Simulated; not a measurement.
Entries from a set of simulations; values are calculated unless marked as measured.

## Angle-resolved view of the (001) face of hcp Re (8-atom slab)

The cell holds 8 atoms: 8 Re. Its edges and angles: a = 2.761 Å, b = 2.761 Å, c = 29.604 Å, α = 90.0°, β = 90.0°, γ = 120.0°. It derives from Re. How the cell was made: stoichiometric; both faces alike.; then relaxed. Regions: L1, 1 atom (1 Re); L2, 1 atom (1 Re); L3, 1 atom (1 Re); mid, 2 atoms (2 Re); rest, 3 atoms (3 Re). Vacuum lies along c.

```yaml
method: DFT, PBEsol, plane-wave PAW, default files, scalar-relativistic
program: unnamed code
settings_of_one_run: cutoff 420 eV, 18×18×1 k-mesh, Fermi-Dirac occupations, smearing width 0.05 eV, photon energies (21.2, 40.8, 900, 1486.7, 9251.7) eV, gaussian fwhm 0.2 eV, lorentzian fwhm at zero 0.05 eV, sample temperature 300 K, light unpolarised, analyser angle 54.7 deg from the beam (unpolarised) or the polarisation (linear), emission gaussian fwhm 0.3 eV, emission angle 30 deg from the normal, DOS method Gaussian, spectral half width 0.15 eV, supercell matrix ([1, 0, 0], [0, 1, 0], [0, 0, 1]), primitive lattice ([2.7608, 0.0, 0.0], [-1.3804, 2.390923, 0.0], [0.0, 0.0, 29.6037]) Å, paw
cost: 2 runs, 40 s in all on 4 threads of Arm Neoverse V1, shared host (the runs of this entry)
notes: The program’s warnings: bands taken in, gradients without spin orbit and xc potential rough in thin density. Spin–orbit coupling is left out, which matters for the heavy atoms here.
work_function: 5.04 eV
states_held_at_the_top: -1.52 eV at K (50 % on each face); -1.54 eV at K (48 % on each face); -1.54 eV at K (48 % on each face)
re_5d_centre_of_the_filled_part_above_minus_10_ev_from_the_plotted_curve_middle: -2.94 eV
re_5d_centre_of_the_filled_part_above_minus_10_ev_from_the_plotted_curve_layer_3: -2.89 eV
re_5d_centre_of_the_filled_part_above_minus_10_ev_from_the_plotted_curve_layer_1: -2.47 eV
```

The Fermi level of the (001) face of hcp Re (8-atom slab) lies 5.04 eV below the vacuum. 3 levels of weight over 0.3 between −3.0 and 0.8 eV at the labelled points keep to the outer layers (over 36 % in the top region, under 6 % in the middle), as surface states do (in so thin a slab a quantum-well level with a node in the middle can look the same); of these the nearest to the zero is at -1.52 eV (K).

[Logs are printed without paths, hosts, clocks, repeated set-up lines and the standing remarks that a program may print on its own settings, such as how far it seeks lower states.]

[Hosts, paths, dates, database ids (printed as entryN), source tags and the programs' standing remarks are cut or masked in the printed files.]

[Maps of the electrostatic potential energy from the program leave out the sawtooth potential of an applied field or a dipole correction, so their vacuum need not be flat; work functions include it.]
